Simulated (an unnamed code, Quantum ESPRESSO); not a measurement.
# CdF2 (Fm-3m): from Born charge to LO-TO splitting

How high does the longitudinal optical mode of CdF2 (Fm-3m) lie, given the transverse one, the Born charge and ε∞?

Method: DFT LDA, scalar-relativistic, plane waves, GBRV ultrasoft pseudopotentials, in Quantum ESPRESSO 7.5.

### Step 1. Set-up

It takes space group Fm-3m (No. 225, cubic). The conventional cell has a = 5.307 Å, b = 5.307 Å, c = 5.307 Å, α = 90.00°, β = 90.00°, γ = 90.00°. Nearest to Cd lie 8 F at 2.30 Å. Nearest to F lie 4 Cd at 2.30 Å. Farther neighbours and most contacts between anions are not listed.

Structure file:

```
Cd F
1.0
    -2.65375    0.00000    2.65375
     0.00000    2.65375    2.65375
    -2.65375    2.65375    0.00000
Cd F
1 2
Direct
  0.00000 0.00000 0.00000
  0.75000 0.75000 0.75000
  0.25000 0.25000 0.25000
```

This is the cell after its relaxation at this level of theory, not the database cell from which that began.

### Step 2. What the response run gave

A linear-response run on the relaxed cell, with the response to an electric field; only its zone-centre results are used. Cutoff 45 Ry, k mesh 8×8×8.

The program printed:

```text
[banners, grids, parts of the stress and lines that vanish by symmetry left out]
Program PHONON v.7.5
     Reading xml data from directory:

[...]
Exchange-correlation= PZ
                           (   1   1   0   0   0   0   0)
[...]
(   8 q-points):
[...]
kinetic-energy cut-off    =      45.0000  Ry
     charge density cut-off    =     270.0000  Ry
     convergence threshold     =      1.0E-18
[...]
Exchange-correlation= PZ
                           (   1   1   0   0   0   0   0)
[...]
q = (   0.0000000   0.0000000   0.0000000 )
     49 Sym.Ops. (with q -> -q+G )
     G cutoff =  687.9890  (  18883 G-vectors)     FFT grid: ( 40, 40, 40)
     G cutoff =  458.6593  (  10177 G-vectors)  smooth grid: ( 32, 32, 32)
     number of k points=    29
[...]
Mode symmetry, O_h (m-3m)  point group:
[...]
Dielectric constant
[...]
End of electric fields calculation
          Dielectric constant in cartesian axis
          (       2.927309273       0.000000000      -0.000000000 )
          (       0.000000000       2.927309273      -0.000000000 )
          (       0.000000000      -0.000000000       2.927309273 )
          Effective charges (d Force / dE) in cartesian axis without acoustic sum rule applied (asr)
           atom    1  Cd    Mean Z*:        2.44857
      Ex  (        2.44857        0.00000        0.00000 )
      Ey  (        0.00000        2.44857       -0.00000 )
      Ez  (        0.00000       -0.00000        2.44857 )
           atom    2  F     Mean Z*:       -1.22381
      Ex  (       -1.22381        0.00000       -0.00000 )
      Ey  (        0.00000       -1.22381       -0.00000 )
      Ez  (       -0.00000       -0.00000       -1.22381 )
           atom    3  F     Mean Z*:       -1.22381
      Ex  (       -1.22381       -0.00000       -0.00000 )
      Ey  (        0.00000       -1.22381        0.00000 )
      Ez  (       -0.00000       -0.00000       -1.22381 )
          Effective charges Sum: Mean:        0.00094
[...]
Effective charges (d Force / dE) in cartesian axis with asr applied:
           atom    1  Cd    Mean Z*:        2.44825
[...]
atom    2  F     Mean Z*:       -1.22413
[...]
atom    3  F     Mean Z*:       -1.22413
[...]
Representation #   1 modes #   1   2   3
[...]
End of self-consistent calculation
     Convergence has been achieved
     Representation #   2 modes #   4   5   6
[...]
End of self-consistent calculation
     Convergence has been achieved
     Representation #   3 modes #   7   8   9
[...]
freq (   9-   9) =        397.0  [cm-1]   --> A'
[...]
Mode symmetry, C_2v (mm2)  point group:
[...]
q = (    0.500000000   0.000000000   0.500000000 )
[...]
Mode symmetry, C_2v (mm2)  point group:
     freq (   1-   1) =         90.8  [cm-1]   --> B_1  D_3  S_3
     freq (   2-   2) =        103.6  [cm-1]   --> B_2  D_4  S_4
     freq (   3-   3) =        161.7  [cm-1]   --> A_1  D_1  S_1
     freq (   4-   4) =        185.2  [cm-1]   --> B_2  D_4  S_4
     freq (   5-   5) =        254.1  [cm-1]   --> A_2  D_2  S_2
     freq (   6-   6) =        288.3  [cm-1]   --> B_2  D_4  S_4
     freq (   7-   7) =        308.6  [cm-1]   --> B_1  D_3  S_3
     freq (   8-   8) =        337.1  [cm-1]   --> A_1  D_1  S_1
     freq (   9-   9) =        389.0  [cm-1]   --> A_1  D_1  S_1
[...]
Mode symmetry, D_4h(4/mmm) point group:
[...]
Convergence has been achieved
[...]
q = (    0.000000000  -1.000000000   0.000000000 )
[...]
freq (    8) =      10.964258 [THz] =     365.728296 [cm-1]
     freq (    9) =      12.372596 [THz] =     412.705394 [cm-1]
[...]
Mode symmetry, D_4h(4/mmm) point group:
     freq (   1-   2) =        111.1  [cm-1]   --> E_u  X_5' M_5'
     freq (   3-   3) =        121.5  [cm-1]   --> B_1u X_2' M_2'
     freq (   4-   5) =        159.1  [cm-1]   --> E_g  X_5  M_5
     freq (   6-   6) =        199.5  [cm-1]   --> A_2u X_4' M_4'
     freq (   7-   8) =        365.7  [cm-1]   --> E_u  X_5' M_5'
     freq (   9-   9) =        412.7  [cm-1]   --> A_1g X_1  M_1
[...]
Mode symmetry, D_2d (-42m) point group:
[...]
Convergence has been achieved
[...]
Convergence has been achieved
[...]
Convergence has been achieved
     Representation #   4 mode #   4
[...]
Convergence has been achieved
     Representation #   5 mode #   5
[...]
Convergence has been achieved
     Representation #   6 modes #   6   7
[...]
End of self-consistent calculation
     Convergence has been achieved
     Representation #   7 modes #   8   9
[...]
End of self-consistent calculation
     Convergence has been achieved
[...]
q = (   -0.500000000  -1.000000000   0.000000000 )
[...]
freq (    1) =       3.459823 [THz] =     115.407282 [cm-1]
     freq (    2) =       4.224802 [THz] =     140.924234 [cm-1]
     freq (    3) =       4.271220 [THz] =     142.472574 [cm-1]
     freq (    4) =       4.740817 [THz] =     158.136628 [cm-1]
[...]
freq (    8) =      11.283710 [THz] =     376.384038 [cm-1]
     freq (    9) =      12.093195 [THz] =     403.385553 [cm-1]
[...]
Mode symmetry, D_2d (-42m) point group:
     freq (   1-   1) =        115.4  [cm-1]   --> B_2  X_3  W_2
     freq (   2-   2) =        140.9  [cm-1]   --> B_1  X_2  W_1'
     freq (   3-   3) =        142.5  [cm-1]   --> A_2  X_4  W_2'
     freq (   4-   5) =        158.1  [cm-1]   --> E    X_5  W_3
     freq (   6-   7) =        292.9  [cm-1]   --> E    X_5  W_3
     freq (   8-   8) =        376.4  [cm-1]   --> B_2  X_3  W_2
     freq (   9-   9) =        403.4  [cm-1]   --> A_1  X_1  W_1

   JOB DONE.
```

| quantity | value |
| --- | --- |
| cell volume Ω (Å³) | 37.377 |
| mass of Cd (u) | 112.414 |
| mass of F (u) | 18.998 |
| Born charge of Cd, raw (e) | 2.449 |
| Born charge of F, raw (e) | -1.224 |
| ε∞ | 2.927 |
| ω(TO) after the sum rule (cm⁻¹) | 239.8 |

### Step 3. The calculation

The charges must sum to zero over the cell; taking off their mean, 0.000 e, leaves Z* = 2.448 e on Cd. In the polar mode Cd moves against the two F, so the reduced mass is μ = 112.41 × 38.00 / 150.41 = 28.398 u.

A longitudinal wave builds up a field that adds to the restoring force: ω(LO)² = ω(TO)² + 4π Z*² / (μ Ω ε∞), in Hartree atomic units. With μ = 51766 electron masses and Ω = 252.24 bohr³ the second term is 1.9706e-06 Ha², or 94924 cm⁻² (1 Ha = 219474.6 cm⁻¹).

So ω(LO) = √(57490 + 94924) = 390.4 cm⁻¹, and by the Lyddane-Sachs-Teller relation ε₀ = ε∞ (ω(LO)/ω(TO))² = 7.76.

### Step 4. Check against the program

The analysis program adds the same non-analytic term to the full matrix, here for q along (1 0 0).

The program printed:

```text
[banners, grids, parts of the stress and lines that vanish by symmetry left out]
[banner, memory and clock lines left out]
Program DYNMAT v.7.5

     Reading Dynamical Matrix from file x.dyn1
     ...Force constants read
     ...epsilon and Z* read

     Polarizability (A^3 units)
     multiply by 0.608852 for Clausius-Mossotti correction
         5.732594    0.000000    0.000000
         0.000000    5.732594   -0.000000
        -0.000000   -0.000000    5.732594

     IR activities are in (D/A)^2/amu units

# mode   [cm-1]    [THz]      IR
    1     -0.00   -0.0000    0.0000
    2      0.00    0.0000    0.0000
[...]
8    318.24    9.5405    0.0000
    9    390.40   11.7038    4.8696

[end of the log left out, with the tail of the file of modes that dynmat.x writes under the same name]
```

ε₀ comes from the program's run without a direction of q.

| quantity | by hand | program |
| --- | --- | --- |
| ω(LO) (cm⁻¹) | 390.4 | 390.4 |
| ε₀ | 7.76 | 7.76 |

### Step 5. Outcome

| Quantity | Value |
| --- | --- |
| TO mode | 239.8 cm⁻¹ |
| LO mode | 390.4 cm⁻¹ |
| static dielectric constant | 7.761 |

In words: The LO mode of CdF2 (Fm-3m) lies at 390 cm⁻¹, 151 cm⁻¹ above the TO mode; the formula meets the program within 0.1 cm⁻¹, as it must for a cubic crystal with one polar mode. ω(LO)² − ω(TO)² goes with Z*²/ε∞: an error of 5 % in ε∞ would move the LO mode by 5.8 cm⁻¹, and semilocal functionals tend to overestimate ε∞. These are harmonic values at zero temperature, at the volume of this functional, for the structure held cubic; stability elsewhere in the zone is no part of this calculation.

Wall times in the study that this comes from, which may hold more runs than are used here (LDA, CdF2, 3 atoms, k-mesh 8×8×8, cutoff 45 Ry), on shared hosts:

| program | run | q-mesh | hardware | runs | wall time |
| --- | --- | --- | --- | --- | --- |
| Quantum ESPRESSO's pw.x | SCF | – | 4 MPI ranks of Intel Xeon Platinum 8559C (Emerald Rapids) | 1 | 5.4 s |
| Quantum ESPRESSO's ph.x | phonons by linear response | 4×4×4 | 4 MPI ranks of Intel Xeon Platinum 8559C (Emerald Rapids) | 1 | 47 min |
| Quantum ESPRESSO's dynmat.x | zone-centre modes, IR and Raman | – | 1 thread of Intel Xeon Platinum 8559C (Emerald Rapids) | 2 | 1.1 s each |

Each time is that of one step. Some steps read the files of earlier runs, which need not all be listed here.

[Host names and launcher messages were left out of these logs when they were recorded.]

[Logs are printed without paths, hosts, clocks, repeated set-up lines and the standing remarks that a program may print on its own settings, such as how far it seeks lower states.]

[Hosts, paths, dates, database ids (printed as entryN), source tags and the programs' standing remarks are cut or masked in the printed files.]
